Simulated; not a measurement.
# Cu_i (void) in C (Fd-3m), charge 0

Wanted: the geometry of Cu_i (void) at charge 0 in C (Fd-3m), and the states that it brings. We take a cell of 128 host atoms with 1 Cu put in.

Calculated with an electronic-structure code; plane-wave PAW DFT, PBEsol; relaxation and single points of a defect supercell.

## 1. The starting structure

The cell holds 129 atoms: 128 C and 1 Cu. Cell: a = 10.052 Å, b = 10.052 Å, c = 10.052 Å, α = 60.0°, β = 60.0°, γ = 60.0°. It derives from C (space group Fd-3m). Nearest the centre at fractional (0.188, 0.688, 0.688): Cu129 at 0.00 Å, C61 at 1.54 Å, C55 at 1.54 Å, C31 at 1.54 Å, C63 at 1.54 Å, C54 at 1.78 Å, C56 at 1.78 Å, C62 at 1.78 Å.

The host's dielectric constants go in as inputs: 5.87 for the electrons alone, 5.87 with the ions, from a response run on this crystal (DFPT, PBEsol) at that run's own cell.

The cell's shortest repeat is 10.1 Å.

The run is spin-polarised, with the moment locked to 1 μB.

## 2. Relaxation, PBEsol

Each atom starts 0.05 Å or so off its site in a random direction: a symmetric start keeps its symmetry, and would miss off-centre moves and Jahn–Teller distortions. Forces are taken at one point at (¼, ¼, ¼). The electron count is odd, so at least one spin is unpaired; this run locks the moment at 1 μB.

q0_M1.relax/input.yaml

```yaml
crystal:
  lattice:
    - [0.0, 1.77688093, 1.77688093]
    - [1.77688093, 0.0, 1.77688093]
    - [1.77688093, 1.77688093, 0.0]
  atoms:
    - { symbol: C, position: [0.0, 0.0, 0.0] }
    - { symbol: C, position: [0.25, 0.25, 0.25] }
  supercell: [4, 4, 4]
  defects:
    - { interstitial: { symbol: Cu, position: [0.1875, 0.6875, 0.6875] } }
basis:
  ecutwfc: 420
  xc_grid: 2
hamiltonian:
  xc: pbesol
  pseudopotentials: { kind: paw, paw: { folder: soft_1 }, xc_functional: pbe }
kpoints:
  mp_grid: { grid: [1, 1, 1], shift: [0.25, 0.25, 0.25] }
magnetization:
  spin_polarized: true
  initial_magnetization: 1
  spin_locking: { lock_magnetization: hard }
scf:
  occupations: { method: fixed }
  max_iter: 60
output:
  forces: true
  charged_corrections: { epsilon: 5.87, static_epsilon: 5.87 }
relax:
  f_tol: 0.02
  max_steps: 80
  random_displacement: { amplitude: 0.05, seed: 192 }
checkpoint:
  write: "../q0_M1.relax.run"
  compress: false
  write_wavefunctions: true
  write_every: 100000
```

Started as:

```bash
$ dft run input.yaml --threads 4 --pin off --max-ram 7536MiB --backend cpu --events-out ev --progress --plain --runs-dir out
```

Numbers of over 12 decimals in the logs are rounded to 6 here.

The program printed:

```text
[... repeated set-up lines and file paths are left out, and long positions are rounded to six places ...]
Engine: dft, aarch64-unknown-linux-gnu
Pseudopotentials: kind: paw
Pseudopotential: C, paw, valence charge 4, recommended cutoff 420 eV (normal), soft_1/C.paw
Pseudopotential: Cu, paw, valence charge 19, recommended cutoff 420 eV (normal), soft_1/Cu.paw
Functional definition: PBEsol
  exchange = pbesol_x
  correlation = pbesol_c
Crystal: 129 atoms, lattice volume = 718.100 Å³
Basis set: ecut = 420 eV, 14163 PW (Γ), exchange–correlation on 144×144×144 points (8 copies of the dense FFT grid, shifted against one another)
Bands: 395, of which v1, the nominal top of the filled ones, is band 266 counted from 1 (265 counted from 0)
Symmetry: 1 space group operations
k-points: 1
Non-local potential: C, projectors of the file, l = 0: 2, l = 1: 2, l = 2: 1
Non-local potential: Cu, projectors of the file, l = 0: 3, l = 1: 2, l = 2: 3, l = 3: 1
PAW form: soft (Blöchl's): semilocal exchange-correlation on the pseudo side does not see the compensation charge
PAW frozen core: C, regenerated for the run's functional, and the local potential with it (the file was generated under x = pbe(κ = 0.804, μ = 0.219515), c = pbe(β = 0.066725))
PAW frozen core: Cu, regenerated for the run's functional, and the local potential with it (the file was generated under x = pbe(κ = 0.804, μ = 0.219515), c = pbe(β = 0.066725))
PAW one-centre angular grid: C, 110 points (default); XC on 64 Gauss nodes
PAW one-centre angular grid: Cu, 590 points (default); XC on 64 Gauss nodes
Initial density: superposition of atomic densities (chi_scale 0.1, normalization cell, long waves kept (reshape's long-wave potential 0.33 eV rms))
Starting moments: Σ|m| = 1 μB on 129 of 129 sites
Initial wavefunctions: pseudopotential atomic-orbital guess
Functional: x = pbesol(κ = 0.804, μ = 0.123457), c = pbesol(β = 0.046)
SCF iter   1: F=—  HF=-38163.421863 eV  |F-HF|=—  |Δ(HF+E_count)|=         —  Δρ=7.12e-2 (↑7.11e-2 ↓7.12e-2)  dr2=1.09e2  dr2_m=2.30e-2  M=1.000 μB ∫|m|=1.000 μB  β_m=0.30  ethr=3.10e-3  ⟨swp⟩=4.0  Hψ=2660  notcnv=0  defer=246
preconditioner: auto → Resta (q_TF=auto, 2.594 Å⁻¹)  ε∞=4.4  [insulator: Δε(μ)=0.180 eV  Ē_g=17.270 eV  n_scr=180 (ndim 8)  ℏωp=31.7 eV  f_vac=0.000  ε∞_Penn≈4.4]
spin=Collinear: Resta preconditioning applied to the charge; magnetization (m = ρ↑ − ρ↓) channel mixes plain (no charge-response kernel on spin).
SCF iter   2: F=—  HF=-38144.029882 eV  |F-HF|=—  |Δ(HF+E_count)|=    1.94e1  Δρ=5.14e-2 (↑5.11e-2 ↓5.14e-2)  dr2=5.55e1  dr2_m=2.61e-3  M=1.000 μB ∫|m|=1.002 μB  β_m=0.65  ethr=3.10e-3  ⟨swp⟩=3.0  Hψ=1354  notcnv=0  defer=242
SCF iter   3: F=—  HF=-38126.899073 eV  |F-HF|=—  |Δ(HF+E_count)|=    1.71e1  Δρ=2.61e-2 (↑2.61e-2 ↓2.58e-2)  dr2=1.24e1  dr2_m=6.33e-3  M=1.000 μB ∫|m|=1.022 μB  β_m=0.50  ethr=3.10e-3  ⟨swp⟩=4.0  Hψ=1547  notcnv=0  defer=250
SCF iter   4: F=—  HF=-38122.756666 eV  |F-HF|=—  |Δ(HF+E_count)|=    4.14e0  Δρ=3.92e-3 (↑3.92e-3 ↓3.91e-3)  dr2=2.20e-1  dr2_m=4.86e-4  M=1.000 μB ∫|m|=1.021 μB  β_m=0.60  ethr=2.33e-3  ⟨swp⟩=3.0  Hψ=1359  notcnv=0  defer=250
SCF iter   5: F=—  HF=-38122.812319 eV  |F-HF|=—  |Δ(HF+E_count)|=   5.57e-2  Δρ=1.82e-3 (↑1.82e-3 ↓1.81e-3)  dr2=4.51e-2  dr2_m=3.47e-5  M=1.000 μB ∫|m|=1.022 μB  β_m=0.65  ethr=4.15e-5  ⟨swp⟩=2.0  Hψ=921  notcnv=0  defer=255
SCF iter   6: F=—  HF=-38122.837807 eV  |F-HF|=—  |Δ(HF+E_count)|=   2.55e-2  Δρ=4.86e-4 (↑4.86e-4 ↓4.83e-4)  dr2=2.61e-3  dr2_m=2.91e-6  M=1.000 μB ∫|m|=1.023 μB  β_m=0.83  ethr=8.49e-6  ⟨swp⟩=2.0  Hψ=1083  notcnv=0  defer=255
SCF iter   7: F=—  HF=-38122.840282 eV  |F-HF|=—  |Δ(HF+E_count)|=   2.47e-3  Δρ=2.47e-4 (↑2.47e-4 ↓2.44e-4)  dr2=1.16e-3  dr2_m=9.50e-7  M=1.000 μB ∫|m|=1.023 μB  β_m=0.81  ethr=4.91e-7  ⟨swp⟩=2.0  Hψ=1325  notcnv=0  defer=255
SCF iter   8: F=—  HF=-38122.840124 eV  |F-HF|=—  |Δ(HF+E_count)|=   1.57e-4  Δρ=6.72e-5 (↑6.72e-5 ↓6.51e-5)  dr2=8.97e-5  dr2_m=2.79e-7  M=1.000 μB ∫|m|=1.023 μB  β_m=0.86  ethr=2.19e-7  ⟨swp⟩=2.0  Hψ=1077  notcnv=0  defer=255
SCF iter   9: F=-38122.840109 eV  HF=-38122.840109 eV  |F-HF|=1.51e-7  |Δ(HF+E_count)|=   1.51e-5  Δρ=6.25e-6 (↑6.25e-6 ↓5.76e-6)  dr2=4.63e-7  dr2_m=2.26e-8  M=1.000 μB ∫|m|=1.023 μB  ethr=1.88e-9  ⟨swp⟩=2.0  Hψ=2401  notcnv=0
SCF 1 converged in 9 iterations: F = -38122.840109 eV  dr2 = 4.63e-7
  greatest PAW one-centre occupation: 1.002 electrons in one spin orbital (limit 2), on the Cu atom at site 128 (counted from 0), in its partial waves of l = 1
relax step   1: F+E_penalty+E_count = -38122.84010940 eV  Δ(F+E_penalty+E_count) = +0.000e0 eV  max|allowed force component| = 1.149e1 eV/Å  Δτ_max = 0.0000 Å  (9 SCF iters, dr2 threshold 1.00e-5 eV, accepted)
[... the SCF cycles and remarks between the steps are left out from here to the last step ...]
relax step   2: F+E_penalty+E_count = -38135.14869326 eV  Δ(F+E_penalty+E_count) = -1.231e1 eV  max|allowed force component| = 5.935e0 eV/Å  Δτ_max = 0.1043 Å  (7 SCF iters, dr2 threshold 1.00e-4 eV, accepted)
relax step   3: F+E_penalty+E_count = -38139.28318333 eV  Δ(F+E_penalty+E_count) = -4.134e0 eV  max|allowed force component| = 2.358e0 eV/Å  Δτ_max = 0.2000 Å  (13 SCF iters, dr2 threshold 1.00e-4 eV, accepted)
relax step   4: F+E_penalty+E_count = -38139.39354399 eV  Δ(F+E_penalty+E_count) = -1.104e-1 eV  max|allowed force component| = 3.902e0 eV/Å  Δτ_max = 0.2000 Å  (8 SCF iters, dr2 threshold 1.00e-4 eV, accepted)
relax step   5: F+E_penalty+E_count = -38140.74308639 eV  Δ(F+E_penalty+E_count) = -1.350e0 eV  max|allowed force component| = 9.594e-1 eV/Å  Δτ_max = 0.2000 Å  (7 SCF iters, dr2 threshold 1.00e-4 eV, accepted)
relax step   6: F+E_penalty+E_count = -38140.88823953 eV  Δ(F+E_penalty+E_count) = -1.452e-1 eV  max|allowed force component| = 7.958e-1 eV/Å  Δτ_max = 0.2000 Å  (7 SCF iters, dr2 threshold 5.75e-5 eV, accepted)
relax step   7: F+E_penalty+E_count = -38140.94015930 eV  Δ(F+E_penalty+E_count) = -5.192e-2 eV  max|allowed force component| = 2.008e-1 eV/Å  Δτ_max = 0.0277 Å  (6 SCF iters, dr2 threshold 3.96e-5 eV, accepted)
relax step   8: F+E_penalty+E_count = -38140.94217664 eV  Δ(F+E_penalty+E_count) = -2.017e-3 eV  max|allowed force component| = 1.306e-1 eV/Å  Δτ_max = 0.0088 Å  (6 SCF iters, dr2 threshold 2.57e-6 eV, accepted)
relax step   9: F+E_penalty+E_count = -38140.94304213 eV  Δ(F+E_penalty+E_count) = -8.655e-4 eV  max|allowed force component| = 6.665e-2 eV/Å  Δτ_max = 0.0236 Å  (7 SCF iters, dr2 threshold 1.09e-6 eV, accepted)
relax step  10: F+E_penalty+E_count = -38140.94375389 eV  Δ(F+E_penalty+E_count) = -7.118e-4 eV  max|allowed force component| = 2.792e-2 eV/Å  Δτ_max = 0.0181 Å  (6 SCF iters, dr2 threshold 1.16e-6 eV, accepted)
SCF iter   1: F=—  HF=-38140.944634 eV  |F-HF|=—  |Δ(HF+E_count)|=         —  Δρ=1.58e-4 (↑1.58e-4 ↓1.35e-4)  dr2=1.88e-4  dr2_m=3.03e-6  M=1.000 μB ∫|m|=1.140 μB  β_m=0.30  ethr=3.52e-7  ⟨swp⟩=5.0  Hψ=1506  notcnv=0  defer=255
SCF iter   2: F=—  HF=-38140.944625 eV  |F-HF|=—  |Δ(HF+E_count)|=   9.79e-6  Δρ=1.08e-4 (↑1.08e-4 ↓9.46e-5)  dr2=7.79e-5  dr2_m=1.57e-6  M=1.000 μB ∫|m|=1.140 μB  β_m=0.51  ethr=3.54e-8  ⟨swp⟩=2.0  Hψ=1334  notcnv=0  defer=243
SCF iter   3: F=—  HF=-38140.943912 eV  |F-HF|=—  |Δ(HF+E_count)|=   7.12e-4  Δρ=6.01e-5 (↑6.01e-5 ↓5.41e-5)  dr2=4.70e-5  dr2_m=1.79e-7  M=1.000 μB ∫|m|=1.140 μB  β_m=0.42  ethr=1.47e-8  ⟨swp⟩=2.0  Hψ=1078  notcnv=0  defer=243
SCF iter   4: F=—  HF=-38140.943902 eV  |F-HF|=—  |Δ(HF+E_count)|=   1.03e-5  Δρ=8.75e-6 (↑8.75e-6 ↓8.75e-6)  dr2=1.06e-6  dr2_m=2.01e-8  M=1.000 μB ∫|m|=1.140 μB  β_m=0.57  ethr=8.85e-9  ⟨swp⟩=2.0  Hψ=1078  notcnv=0  defer=243
iter 5 did not close the SCF: its close was put off for a magnetic moment that had not settled (scf_convergence_deferred on its scf_iter line)
SCF iter   5: F=-38140.943902 eV  HF=-38140.943902 eV  |F-HF|=1.59e-8  |Δ(HF+E_count)|=   1.27e-7  Δρ=1.59e-6 (↑1.59e-6 ↓1.49e-6)  dr2=4.54e-8  dr2_m=1.71e-9  M=1.000 μB ∫|m|=1.140 μB  β_m=0.63  ethr=1.88e-11  ⟨swp⟩=2.0  Hψ=2405  notcnv=0
SCF iter   6: F=-38140.943902 eV  HF=-38140.943902 eV  |F-HF|=1.55e-9  |Δ(HF+E_count)|=   1.13e-9  Δρ=6.24e-7 (↑6.24e-7 ↓6.10e-7)  dr2=6.07e-9  dr2_m=3.55e-10  M=1.000 μB ∫|m|=1.140 μB  ethr=8.56e-12  ⟨swp⟩=2.0  Hψ=1876  notcnv=0
SCF 11 converged in 6 iterations: F = -38140.943902 eV  dr2 = 6.07e-9
relax step  11: F+E_penalty+E_count = -38140.94390202 eV  Δ(F+E_penalty+E_count) = -1.481e-4 eV  max|allowed force component| = 1.303e-2 eV/Å  Δτ_max = 0.0050 Å  (6 SCF iters, accepted)
NSCF: frozen V_eff on 1 k-points
the band table was solved once a step of the walk had ended and its energy, with any forces and stress, was formed, with the checks that follow a solve (3617 applications of the Hamiltonian). They found nothing against the state; [...]
SCF converged after 6 iterations
Stability checked in part: among states of this total moment the steps that led to this state did not find it unstable. No probe was made; neither looks for a lower state of another moment (fixed_total_moment; see scf.lower_state_search)
Magnetization: 1.0000 μB (266.0000 up, 265.0000 down)
Absolute magnetization: 1.1480 μB (∫|ρ↑−ρ↓|, with the PAW one-centre terms)
Spin contamination: 0.0023 ħ² per cell (⟨S²⟩ above its minimum at these occupations)
Per-site moments (μB) at R_I (Å): [(0.00013451, 0.633640), (0.000139068, 0.632424), (0.000692043, 0.632424), [... 126 left out ...]
Free energy (F): -38140.943902 eV
Harris-Foulkes:  -38140.943902 eV  (|F-HF|=1.55e-9)
Internal energy: -38140.943902 eV  (E = F + TS)
E sigma→0 (E₀):  -38140.943902 eV
Fermi energy:    16.287137 (↑ 16.287137, ↓ 14.393400) eV
--- Per-component energies (eV) ---
  E_band       = 1981.518379
  E_kinetic    = 11867.480708
  E_local      = -14045.716085  (includes V_loc(G=0)·N_el)
  E_nonlocal   = 3844.483237
  E_hartree    = 4851.841999
  E_xc         = -6162.429705
  E_vxc        = -7639.914205  (∫ρ·V_xc dr)
  E_paw        = -14084.360899  (= ΣΔE_a)
  E_vpaw       = -1748.504344  (= ΣTr[D̂ρ^β])
  E_aug_tail   = 0.003580  (compensation charges beyond the density's cutoff)
  E_ewald      = -24415.153801
  E_core_change = 2.907065  (= ΣΔE_core)
  E_smearing   = -0.000000  (= −TS)
  E_closure    = -0.000000  (closes the sum)
  Σ components = -38140.943902   (vs F -38140.943902, Δ=0.00e0)
--- Forces (eV/Å), atoms counted from 1 ---
  atom   1  C      0.00119321     0.00049796     0.00041168
  atom   2  C      0.00069324    -0.00043267    -0.00068055
  [... 27 atoms left out ...]
  atom  30  C     -0.00038158     0.00111101     0.00004927
  atom  31  C      0.00018614     0.00000342    -0.00038560
  atom  32  C     -0.00131856     0.00186951     0.00099414
  [... 21 atoms left out ...]
  atom  54  C     -0.00503958     0.00091064     0.00100029
  atom  55  C      0.00210089     0.00425080    -0.00563022
  atom  56  C      0.00084974     0.01185916    -0.00513862
  [... 4 atoms left out ...]
  atom  61  C      0.00206165    -0.00558937     0.00564883
  atom  62  C      0.00060004    -0.00589337     0.01303071
  atom  63  C      0.01245230     0.00200070     0.00150232
  [... 65 atoms left out ...]
  atom 129  Cu    -0.00758618    -0.00749610    -0.01099247
  max |Σ_I F_I| component: 3.31e-5 eV/Å
--- Band table (eV) ---
  k-point 0 ↑: bands = ["-100.0084", "-57.9758", "-57.6502", "-57.1991", [... 387 left out ...] "24.7245", "24.7312", "24.7648", "24.7873"]
  k-point 0 ↓: bands = ["-100.0175", "-57.9828", "-57.6704", "-57.1941", [... 387 left out ...] "24.7386", "24.7497", "24.7734", "24.7934"]
--- Relaxed structure (11 steps of the walk, 11 accepted, 0 SCFs on fresh bases) ---
  F+E_penalty+E_count = -38140.94390202 eV   max|allowed force component| = 1.303e-2 eV/Å
  atoms:
    - { symbol: C, position: [-0.001219, 0.000565, 0.000880] }
    - { symbol: C, position: [0.061414, 0.062929, 0.063243] }
    [... 27 atoms left out ...]
    - { symbol: C, position: [0.055643, 0.812538, 0.556501] }
    - { symbol: C, position: [-0.001975, 0.748999, 0.749313] }
    - { symbol: C, position: [0.060677, 0.817353, 0.817664] }
    [... 21 atoms left out ...]
    - { symbol: C, position: [0.310118, 0.547756, 0.548073] }
    - { symbol: C, position: [0.235513, 0.478230, 0.741704] }
    - { symbol: C, position: [0.325926, 0.571697, 0.830808] }
    [... 4 atoms left out ...]
    - { symbol: C, position: [0.235506, 0.741382, 0.478537] }
    - { symbol: C, position: [0.325928, 0.830500, 0.572018] }
    - { symbol: C, position: [0.255443, 0.765903, 0.766216] }
    [... 65 atoms left out ...]
    - { symbol: Cu, position: [0.252560, 0.667456, 0.667742] }
```

Elapsed: 7.1 min, on 4 threads of Arm Neoverse V1, shared host; peak memory 3.4 GiB; 28 min of CPU time.

Step by step:

```
step  energy less that of the first step (eV)  largest force component (eV/Å)
   1                                   0.0000                         11.4938
   2                                 -12.3086                          5.9348
   3                                 -16.4431                          2.3575
   4                                 -16.5534                          3.9016
   5                                 -17.9030                          0.9594
   6                                 -18.0481                          0.7958
   7                                 -18.1001                          0.2008
   8                                 -18.1021                          0.1306
   9                                 -18.1029                          0.0666
  10                                 -18.1036                          0.0279
  11                                 -18.1038                          0.0130
```

The atoms that moved most (Å, from the sites as typed, ahead of the random displacement, the mean shift of all atoms taken out):

```
 atom      dx      dy      dz  length
Cu129  -0.285   0.324   0.324   0.539
  C61  -0.216  -0.254  -0.160   0.370
  C55  -0.216  -0.160  -0.254   0.370
  C62   0.193   0.165   0.227   0.341
  C56   0.193   0.227   0.165   0.341
  C63   0.226   0.156   0.156   0.316
  C54  -0.210  -0.118  -0.118   0.268
  C64   0.131   0.091   0.091   0.184
```

The largest force component ends at 0.0130 eV/Å, within the tolerance of 0.02 eV/Å. The energy fell by 18.10 eV, counted from the randomly displaced start.

Neighbours of Cu129 at the end:

```
atom  distance (Å)
 C61         1.727
 C55         1.727
 C63         1.731
 C62         1.754
 C56         1.754
 C54         1.812
 C31         2.090
 C32         2.172
```

Among the bonds that opened: C62–C61 1.54 to 2.24 Å; C56–C55 1.54 to 2.24 Å.

(Continued in part 2 of 2.)

[Logs are printed without paths, hosts, clocks, repeated set-up lines and the standing remarks that a program may print on its own settings, such as how far it seeks lower states.]

[Hosts, paths, dates, database ids (printed as entryN), source tags and the programs' standing remarks are cut or masked in the printed files.]

[A defect's name tells the site on which it was built; relaxed atoms can leave that site.]

[For some hosts the program warned that the k-mesh of the response run may be too coarse for force constants and the static dielectric constant; such warnings are not shown here.]
